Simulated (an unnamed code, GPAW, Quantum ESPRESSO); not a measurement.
**Angle-resolved view of monolayer PdS2**

How far below the vacuum do the levels of monolayer PdS2 lie, and where along the normal do they sit? Spin–orbit coupling is left out of the bands unless a step names it.

Calculated with the unnamed code, Quantum ESPRESSO 7.5 and GPAW 26.7.0; DFT, PBEsol, plane-wave PAW, default files, scalar-relativistic, in the first sound run; inputs show where later runs differ.

### 1. Set-up

It takes space group Pbca (No. 61, orthorhombic). Conventional cell: a = 5.460 Å, b = 5.541 Å, c = 7.531 Å, α = 90.00°, β = 90.00°, γ = 90.00°. Pd has 4 S at 2.30 Å nearest. Nearest to S lie 1 S at 2.04 Å and 2 Pd at 2.30 Å. Farther neighbours and most contacts between anions are not listed.

Structure file:

```cif
data_structure
_symmetry_space_group_name_H-M 'P 1'
_symmetry_Int_Tables_number 1
_cell_length_a 5.4600
_cell_length_b 5.5410
_cell_length_c 7.5310
_cell_angle_alpha 90.000
_cell_angle_beta 90.000
_cell_angle_gamma 90.000
_cell_volume 227.84
loop_
_atom_site_label
_atom_site_type_symbol
_atom_site_fract_x
_atom_site_fract_y
_atom_site_fract_z
_atom_site_occupancy
Pd1 Pd 0.00000 0.50000 0.50000 1
Pd2 Pd 0.50000 0.50000 0.00000 1
Pd3 Pd 0.50000 0.00000 0.50000 1
Pd4 Pd 0.00000 0.00000 0.00000 1
S5 S 0.10700 0.38800 0.92500 1
S6 S 0.39300 0.61200 0.42500 1
S7 S 0.60700 0.11200 0.07500 1
S8 S 0.89300 0.88800 0.57500 1
S9 S 0.89300 0.61200 0.07500 1
S10 S 0.60700 0.38800 0.57500 1
S11 S 0.39300 0.88800 0.92500 1
S12 S 0.10700 0.11200 0.42500 1
```

### 2. The crystal that the slab is cut from

The crystal itself, as given and without relaxation, is the reference for what the surface changes.

File input.yaml:

```yaml
crystal:
  lattice:
    - [5.46, 0.0, 0.0]
    - [0.0, 5.541, 0.0]
    - [0.0, 0.0, 7.531]
  atoms:
    - { symbol: Pd, position: [0.0, 0.5, 0.5] }
    - { symbol: Pd, position: [0.5, 0.5, 0.0] }
    - { symbol: Pd, position: [0.5, 0.0, 0.5] }
    - { symbol: Pd, position: [0.0, 0.0, 0.0] }
    - { symbol: S, position: [0.107, 0.388, 0.925] }
    - { symbol: S, position: [0.393, 0.612, 0.425] }
    - { symbol: S, position: [0.607, 0.112, 0.075] }
    - { symbol: S, position: [0.893, 0.888, 0.575] }
    - { symbol: S, position: [0.893, 0.612, 0.075] }
    - { symbol: S, position: [0.607, 0.388, 0.575] }
    - { symbol: S, position: [0.393, 0.888, 0.925] }
    - { symbol: S, position: [0.107, 0.112, 0.425] }
kpoints:
  mp_grid: { grid: [4, 4, 4] }
scf:
  occupations: { method: fermi_dirac, width: 0.02 }
  n_extra_bands: 4
hamiltonian:
  xc: pbesol
  pseudopotentials: { kind: paw }
output:
  forces: true
  stress: true
```

On the command line:

```
$ dft run input.yaml --threads 4 --pin off --max-ram 12288MiB --backend cpu --events-out ev --progress --plain --runs-dir out
```

Numbers of over 12 decimals in the logs are rounded to 6 here.

The program printed:

```text
scf.n_extra_bands = 4 over 60 filled bands (N_el = 120.0): the run solves 64 bands
Engine: dft, x86_64-unknown-linux-gnu
Pseudopotentials: kind: paw
Pseudopotential: Pd, paw, valence charge 18, recommended cutoff 420 eV (normal), Pd.paw
Pseudopotential: S, paw, valence charge 6, recommended cutoff 420 eV (normal), S.paw
Functional definition: PBEsol
  exchange = pbesol_x
  correlation = pbesol_c
Crystal: 12 atoms, lattice volume = 227.842 Å³
Basis set: ecut = 420 eV, 4449 PW (Γ), exchange–correlation on 80×80×108 points (8 copies of the dense FFT grid, shifted against one another)
Bands: 64, of which v1, the nominal top of the filled ones, is band 60 counted from 1 (59 counted from 0)
Symmetry: 8 space group operations
Space group: Pbca (ITA 61), of the structure as read, at distance tolerance 6.1e-5 Å
k-points: 27 of 64
Non-local potential: Pd, projectors of the file, l = 0: 2, l = 1: 2, l = 2: 2, l = 3: 1
Non-local potential: S, projectors of the file, l = 0: 2, l = 1: 2, l = 2: 2
PAW form: soft (Blöchl's): semilocal exchange-correlation on the pseudo side does not see the compensation charge
PAW frozen core: Pd, regenerated for the run's functional, and the local potential with it (the file was generated under x = pbe(κ = 0.804, μ = 0.219515), c = pbe(β = 0.066725))
PAW frozen core: S, regenerated for the run's functional, and the local potential with it (the file was generated under x = pbe(κ = 0.804, μ = 0.219515), c = pbe(β = 0.066725))
PAW one-centre angular grid: Pd, 590 points (default); XC on 64 Gauss nodes
PAW one-centre angular grid: S, 110 points (default); XC on 64 Gauss nodes
Initial density: superposition of atomic densities (neutral atoms: chi_scale 0, normalization atom), corrected by the library's trained network
Initial wavefunctions: pseudopotential atomic-orbital guess
Functional: x = pbesol(κ = 0.804, μ = 0.123457), c = pbesol(β = 0.046)
SCF iter   1: F=—  HF=-34709.637786 eV  |F-HF|=—  |Δ(HF+E_count)|=         —  Δρ=7.51e-3  dr2=1.21e-1  ethr=1.77e-3  ⟨swp⟩=6.0  Hψ=7187  notcnv=0
preconditioner: auto → LDOS  [insulator: Δε(μ)=0.138 eV  Ē_g=6.850 eV  σ=0.020 eV  W_gap=0.85  n_scr=56 (ndim 8)  ℏωp=23.1 eV  f_vac=0.022  D(μ)=1.43/eV (n_scr^D=2)  ε∞_Penn≈12.4  β→1.0]
SCF iter   2: F=—  HF=-34709.656772 eV  |F-HF|=—  |Δ(HF+E_count)|=   1.90e-2  Δρ=8.58e-3  dr2=1.85e-1  ethr=1.01e-4  ⟨swp⟩=2.9  Hψ=3976  notcnv=0
SCF iter   3: F=—  HF=-34709.607642 eV  |F-HF|=—  |Δ(HF+E_count)|=   4.91e-2  Δρ=1.24e-3  dr2=3.32e-3  ethr=1.01e-4  ⟨swp⟩=2.6  Hψ=3170  notcnv=0
SCF iter   4: F=—  HF=-34709.606898 eV  |F-HF|=—  |Δ(HF+E_count)|=   7.44e-4  Δρ=1.14e-4  dr2=2.97e-5  ethr=2.76e-6  ⟨swp⟩=2.0  Hψ=2807  notcnv=0
SCF iter   5: F=—  HF=-34709.606925 eV  |F-HF|=—  |Δ(HF+E_count)|=   2.69e-5  Δρ=2.49e-5  dr2=1.81e-6  ethr=2.48e-8  ⟨swp⟩=2.0  Hψ=3035  notcnv=0
SCF iter   6: F=-34709.606925 eV  HF=-34709.606925 eV  |F-HF|=4.62e-9  |Δ(HF+E_count)|=   3.73e-7  Δρ=5.46e-6  dr2=4.25e-8  ethr=8.33e-11  ⟨swp⟩=3.0  Hψ=7485  notcnv=0
SCF 1 converged in 6 iterations: F = -34709.606925 eV  dr2 = 4.25e-8
  greatest PAW one-centre occupation: 0.999 electrons in one spin orbital (limit 2), on the Pd atom at site 3 (counted from 0), in its partial waves of l = 0
SCF converged after 6 iterations
Free energy (F): -34709.606925 eV
Harris-Foulkes:  -34709.606925 eV  (|F-HF|=4.62e-9)
Internal energy: -34709.604443 eV  (E = F + TS)
E sigma→0 (E₀):  -34709.605684 eV
Entropy (-TS):   -0.002482 eV (-0.207 meV/atom)
Fermi energy:    9.902331 eV
--- Per-component energies (eV) ---
  E_band       = -1247.470792
  E_kinetic    = 2914.651780
  E_local      = -12855.314945  (includes V_loc(G=0)·N_el)
  E_nonlocal   = 1105.787996
  E_hartree    = 5245.695023
  E_xc         = -1440.579411
  E_vxc        = -1544.955199  (∫ρ·V_xc dr)
  E_paw        = -19412.935891  (= ΣΔE_a)
  E_vpaw       = -1359.035614  (= ΣTr[D̂ρ^β])
  E_aug_tail   = 0.000810  (compensation charges beyond the density's cutoff)
  E_ewald      = -10268.615496
  E_core_change = 1.705691  (= ΣΔE_core)
  E_smearing   = -0.002482  (= −TS)
  E_closure    = -0.000000  (closes the sum)
  Σ components = -34709.606925   (vs F -34709.606925, Δ=0.00e0)
--- Forces (eV/Å), atoms counted from 1 ---
  atom   1  Pd    -0.00000000     0.00000000     0.00000000
  atom   2  Pd     0.00000000     0.00000000     0.00000000
  atom   3  Pd    -0.00000000     0.00000000     0.00000000
  atom   4  Pd    -0.00000000     0.00000000     0.00000000
  atom   5  S      0.30149201    -0.29994666    -0.61794259
  atom   6  S     -0.30149201     0.29994666    -0.61794259
  atom   7  S      0.30149201     0.29994666     0.61794259
  atom   8  S     -0.30149201    -0.29994666     0.61794259
  atom   9  S     -0.30149201     0.29994666     0.61794259
  atom  10  S      0.30149201    -0.29994666     0.61794259
  atom  11  S     -0.30149201    -0.29994666    -0.61794259
  atom  12  S      0.30149201     0.29994666    -0.61794259
  max |Σ_I F_I| component: 1.11e-16 eV/Å
--- Stress (GPa, compression-positive) ---
        2.472374       0.000000       0.000000
        0.000000       2.164909       0.000000
        0.000000       0.000000       1.488516
  P = ⅓ Tr σ = 2.0419 GPa (20.419 kbar)
--- Band table (eV; the first three rows and the last of 27) ---
  k-point 0: bands = [... 56 lower, 8.5986, 8.6906, 8.7365, 9.9925, 11.1313, 11.2470, 11.3792, 11.8013]
  k-point 1: bands = [... 56 lower, 8.5713, 8.5858, 8.6006, 9.5723, 10.9377, 11.0114, 11.5278, 11.7833]
  k-point 2: bands = [... 56 lower, 8.3153, 8.3153, 8.8638, 8.8638, 10.7964, 10.7964, 11.6717, 11.6717]
  k-point 26: bands = [... 56 lower, 7.9944, 7.9944, 7.9944, 7.9944, 9.9871, 9.9871, 9.9871, 9.9871]
```

Run time: 4.5 s. Hardware: 4 threads of AMD EPYC 9R14 (Zen 4), shared host; peak memory 0.88 GiB; 17 s of CPU time.

The column dr2 measures how far the density is from self-consistency, as an energy; F and HF (Harris–Foulkes) agree once it is small.

Numbers from this step:

```
free energy             : -34709.6069 eV
energy at zero smearing : -34709.6057 eV
smearing term TS        : 0.002482 eV
Fermi energy            : 9.902 eV
symmetry operations     : 8
pressure                : 2.042 GPa
```

The largest force, 0.75 eV/Å, shows that the atoms would still move at this level, mesh and basis. At 2.0 GPa the cell is away from the equilibrium volume of this level: left free, it would expand.

### 3. Relaxing the atoms

System of this step: PdS2. The cell holds 6 atoms: 4 S and 2 Pd. Its edges and angles: a = 5.460 Å, b = 5.541 Å, c = 16.130 Å, α = 90.0°, β = 90.0°, γ = 90.0°. It derives from PdS2. How the cell was made: sheets cut from a layered crystal; 1 sheet. Regions: L1, 2 atoms (2 S); L2, 2 atoms (2 Pd); L3, 2 atoms (2 S). Vacuum lies along c.

The cut or typed positions aren't at rest, and spectra shift with geometry, so the relaxation comes first. A dispersion term is on.

File input.yaml:

```yaml
crystal:
  lattice:
    - [5.46, 0.0, 0.0]
    - [0.0, 5.541, 0.0]
    - [0.0, 0.0, 16.12965]
  atoms:
    - { symbol: S, position: [0.893, 0.888, 0.535017809] }
    - { symbol: S, position: [0.607, 0.388, 0.535017809] }
    - { symbol: Pd, position: [0.0, 0.5, 0.5] }
    - { symbol: Pd, position: [0.5, 0.0, 0.5] }
    - { symbol: S, position: [0.393, 0.612, 0.464982191] }
    - { symbol: S, position: [0.107, 0.112, 0.464982191] }
kpoints:
  mp_grid: { grid: [4, 4, 1] }
scf:
  occupations: { method: fermi_dirac, width: 0.02 }
  n_extra_bands: 8
hamiltonian:
  xc: pbesol
  pseudopotentials: { kind: paw }
  dispersion: d3bj
output:
  forces: true
  write_potential: true
  volumetric_format: []
relax:
  f_tol: 0.03
  max_steps: 45
  cell: { fix: [c, alpha, beta] }
```

The program printed:

```text
[...]
Crystal: 6 atoms, lattice volume = 487.984 Å³
Basis set: ecut = 420 eV, 9529 PW (Γ), exchange–correlation on 80×80×216 points (8 copies of the dense FFT grid, shifted against one another)
Bands: 38, of which v1, the nominal top of the filled ones, is band 30 counted from 1 (29 counted from 0)
Symmetry: 4 space group operations
[...]
k-points: 9 of 16
[...]
SCF iter   1: F=—  HF=-17355.376728 eV  |F-HF|=—  |Δ(HF+E_count)|=         —  Δρ=3.35e-3  dr2=4.22e-2  ethr=1.77e-3  ⟨swp⟩=9.0  Hψ=1827  notcnv=0  defer=3
[...]
SCF iter   7: F=-17355.368856 eV  HF=-17355.368856 eV  |F-HF|=9.50e-9  |Δ(HF+E_count)|=   6.34e-7  Δρ=1.19e-6  dr2=1.03e-8  ethr=1.67e-10  ⟨swp⟩=10.9  Hψ=2575  notcnv=0
SCF 1 converged in 7 iterations: F = -17355.368856 eV  dr2 = 1.03e-8
[...]
relax step   1: F+E_penalty+E_count = -17355.36885554 eV  Δ(F+E_penalty+E_count) = +0.000e0 eV  max|allowed force component| = 6.192e-1 eV/Å  Δτ_max = 0.0000 Å  P = +0.107 GPa  Ω = 487.984 Å³  fix = [c, alpha, beta]  reactions: c +0.456 GPa; alpha +0.334 GPa/rad  (7 SCF iters, dr2 threshold 1.00e-7 eV, accepted)
Crystal: 6 atoms, lattice volume = 479.530 Å³
Basis set: ecut = 420 eV, 9333 PW (Γ), exchange–correlation on 80×80×216 points (8 copies of the dense FFT grid, shifted against one another)
[...]
iter 1 solved again at ethr=3.85e-5 eV; its pass at ethr=3.10e-3 eV (dr2=2.31e-2 eV) is discarded
[...]
SCF iter   6: F=-17355.452389 eV  HF=-17355.452389 eV  |F-HF|=4.33e-8  |Δ(HF+E_count)|=   7.12e-7  Δρ=6.09e-6  dr2=1.86e-7  ethr=1.00e-9  ⟨swp⟩=11.0  Hψ=2676  notcnv=0
SCF 2 converged in 6 iterations: F = -17355.452389 eV  dr2 = 1.86e-7
relax step   2: F+E_penalty+E_count = -17355.45238859 eV  Δ(F+E_penalty+E_count) = -8.353e-2 eV  max|allowed force component| = 1.544e-1 eV/Å  Δτ_max = 0.0541 Å  P = -0.029 GPa  Ω = 479.530 Å³  energy of the carried Pulay correction = +3.581e-4 eV  fix = [c, alpha, beta]  reactions: c +0.124 GPa; alpha +0.113 GPa/rad  (6 SCF iters, dr2 threshold 6.00e-7 eV, accepted)
Crystal: 6 atoms, lattice volume = 472.729 Å³
Basis set: ecut = 420 eV, 9239 PW (Γ), exchange–correlation on 80×80×216 points (8 copies of the dense FFT grid, shifted against one another)
[...]
SCF iter   6: F=-17355.463401 eV  HF=-17355.463401 eV  |F-HF|=5.01e-8  |Δ(HF+E_count)|=   3.00e-7  Δρ=3.48e-6  dr2=7.58e-8  ethr=1.00e-9  ⟨swp⟩=10.7  Hψ=2602  notcnv=0
SCF 3 converged in 6 iterations: F = -17355.463401 eV  dr2 = 7.58e-8
relax step   3: F+E_penalty+E_count = -17355.46340117 eV  Δ(F+E_penalty+E_count) = -1.101e-2 eV  max|allowed force component| = 4.646e-2 eV/Å  Δτ_max = 0.0375 Å  P = -0.030 GPa  Ω = 472.729 Å³  energy of the carried Pulay correction = +6.508e-4 eV  fix = [c, alpha, beta]  reactions: c -0.033 GPa; alpha -0.041 GPa/rad  (6 SCF iters, dr2 threshold 6.00e-7 eV, accepted)
[...]
relax step   4: F+E_penalty+E_count = -17355.46397804 eV  Δ(F+E_penalty+E_count) = -5.769e-4 eV  max|allowed force component| = 1.047e-2 eV/Å  Δτ_max = 0.0056 Å  P = +0.002 GPa  Ω = 472.752 Å³  energy of the carried Pulay correction = +6.498e-4 eV  fix = [c, alpha, beta]  reactions: c -0.010 GPa; alpha +0.008 GPa/rad  (5 SCF iters, dr2 threshold 1.35e-7 eV, accepted)
Basis set: ecut = 420 eV, 9235 PW (Γ), exchange–correlation on 72×80×216 points (8 copies of the dense FFT grid, shifted against one another)
[...]
SCF iter   6: F=-17355.463283 eV  HF=-17355.463283 eV  |F-HF|=3.64e-12  |Δ(HF+E_count)|=  7.28e-11  Δρ=3.50e-8  dr2=3.91e-12  ethr=1.00e-12  ⟨swp⟩=8.3  Hψ=1828  notcnv=0
SCF 5 converged in 6 iterations: F = -17355.463283 eV  dr2 = 3.91e-12
[...]
relax step   5: F+E_penalty+E_count = -17355.46328287 eV  Δ(F+E_penalty+E_count) = +6.952e-4 eV  max|allowed force component| = 1.053e-2 eV/Å  Δτ_max = 0.0000 Å  P = +0.002 GPa  Ω = 472.752 Å³  fix = [c, alpha, beta]  reactions: c -0.011 GPa; alpha +0.008 GPa/rad  stress off target by 2.09e-2 GPa on what of the cell is left free  SCF on the basis re-selected at this cell (its energy is not comparable with the rows above)  (6 SCF iters)
basis re-selected at this cell: Δ(F+E_penalty+E_count) = +6.952e-4 eV, ΔP = +0.000 GPa vs the last step (what re-selecting the basis moved, of the pressure what is left beyond the Pulay correction that the steps carried, after the strain that the cell walked since its last selection, with what the two solves' SCF thresholds leave and, on support functions, any second-order correction that the steps lacked; it is no measure of the basis error at this ecutwfc). The dense FFT grid was sized anew with the basis: this SCF ran on 36×40×108 points, the steps before it on 40×40×108, so part of this shift can come from that change (see relax.cell in the input reference). [rest of the remark cut]
SCF converged after 6 iterations
Free energy (F): -17355.463283 eV
[...]
Internal energy: -17355.463283 eV  (E = F + TS)
E sigma→0 (E₀):  -17355.463283 eV
Fermi energy:    -1.380344 eV
[...]
--- Forces (eV/Å), atoms counted from 1 ---
  atom   1  S      0.01053454    -0.00859706    -0.00676859
  atom   2  S     -0.01053454    -0.00859706    -0.00676859
  atom   3  Pd    -0.00000000     0.00000000     0.00000000
  atom   4  Pd     0.00000000    -0.00000000     0.00000000
  atom   5  S      0.01053454     0.00859706     0.00676859
  atom   6  S     -0.01053454     0.00859706     0.00676859
  max |Σ_I F_I| component: 0.00e0 eV/Å
--- Stress (GPa, compression-positive) ---
       -0.002677       0.000000       0.000000
        0.000000       0.020890      -0.007586
        0.000000      -0.007586      -0.010945
  P = ⅓ Tr σ = 0.0024 GPa (0.024 kbar)
--- Band table (eV; the first three rows and the last of 9) ---
  k-point 0: bands = [... 26 lower, -3.6296, -2.9887, -2.9262, -2.0843, 0.1254, 0.3175, 0.5637, 1.2634, ... 4 higher]
  k-point 1: bands = [... 26 lower, -3.6470, -3.1793, -2.9015, -2.1667, -0.0717, -0.0201, 0.4694, 1.1841, ... 4 higher]
  k-point 2: bands = [... 26 lower, -3.3892, -3.3892, -2.3763, -2.3763, -0.1612, -0.1612, 0.5454, 0.5454, ... 4 higher]
  k-point 8: bands = [... 26 lower, -3.4468, -3.4468, -3.0121, -3.0121, -0.6838, -0.6838, 1.4023, 1.4023, ... 4 higher]
--- Relaxed structure (4 steps of the walk, 4 accepted, 1 SCFs on fresh bases) ---
  F+E_penalty+E_count = -17355.46328287 eV   max|allowed force component| = 1.053e-2 eV/Å   (the final SCF, on the basis selected at the relaxed cell)
  cell:  # Å, volume = 472.7523 Å³
    - [5.357712, 0, 0]
    - [0, 5.470529, 0]
    - [0, 0, 16.12965]
  atoms:
    - { symbol: S, position: [0.896107, 0.888468, 0.540297] }
    - { symbol: S, position: [0.603893, 0.388468, 0.540297] }
    - { symbol: Pd, position: [0, 0.5, 0.5] }
    - { symbol: Pd, position: [0.5, 0, 0.5] }
    - { symbol: S, position: [0.396107, 0.611532, 0.459703] }
    - { symbol: S, position: [0.103893, 0.111532, 0.459703] }
```

Wall time 8.8 s (4 threads); peak memory 0.94 GiB.

The steps of the relaxation:

```csv
step,energy less that of the first step (eV),largest force component (eV/Å),pressure (GPa),volume (Å³)
1,0.0000,0.6192,0.11,487.98
2,-0.0835,0.1544,-0.03,479.53
3,-0.0945,0.0465,-0.03,472.73
4,-0.0951,0.0105,0.00,472.75
5*,-0.0944,0.0105,0.00,472.75
```

Relaxation steps marked * repeat the geometry before them on a plane-wave basis chosen anew for their cell, so energy and pressure can jump there.

The run keeps the 4 symmetry operations that it works with, so distortions that break them were not tested.

```csv
cell as run,before,after,change
a (Å),5.460,5.358,-1.9 %
b (Å),5.541,5.471,-1.3 %
```

The atoms that moved most (Å, along periodic axes as changes of fractional coordinates times the final cell, across vacuum about the mean position):

```csv
atom,dx,dy,dz,length
S5,0.017,-0.003,-0.085,0.087
S6,-0.017,-0.003,-0.085,0.087
S1,0.017,0.003,0.085,0.087
S2,-0.017,0.003,0.085,0.087
```

The relaxed structure:

```xyz
6
Lattice="5.3577 0.0000 0.0000 0.0000 5.4705 0.0000 0.0000 0.0000 16.1297" Properties=species:S:1:pos:R:3
S     4.8011    4.8604    8.7148
S     3.2355    2.1251    8.7148
Pd    0.0000    2.7353    8.0648
Pd    2.6789    0.0000    8.0648
S     2.1222    3.3454    7.4149
S     0.5566    0.6101    7.4149
```

A gap read on the k-mesh alone can miss the band edges.

Numbers from this step:

| Item | Value |
| --- | --- |
| free energy | -17355.4633 eV |
| Fermi energy | -1.380 eV |
| symmetry operations | 4 |
| pressure | 0.002423 GPa |
| gap on the k-mesh | 1.401 eV |
| ionisation potential, upper face | 5.590 eV |
| upper vacuum level less the lowest empty level (Kohn–Sham affinity) | 4.190 eV |
| ionisation potential, lower face | 5.590 eV |

The relaxation ends with a largest force component of 0.011 eV/Å.

[end of part 1 of 8]

[Logs are printed without paths, hosts, clocks, repeated set-up lines and the standing remarks that a program may print on its own settings, such as how far it seeks lower states.]

[Hosts, paths, dates, database ids (printed as entryN), source tags and the programs' standing remarks are cut or masked in the printed files.]

[Maps of the electrostatic potential energy from the unnamed code leave out the sawtooth potential of an applied field or a dipole correction, so their vacuum need not be flat; work functions include it.]
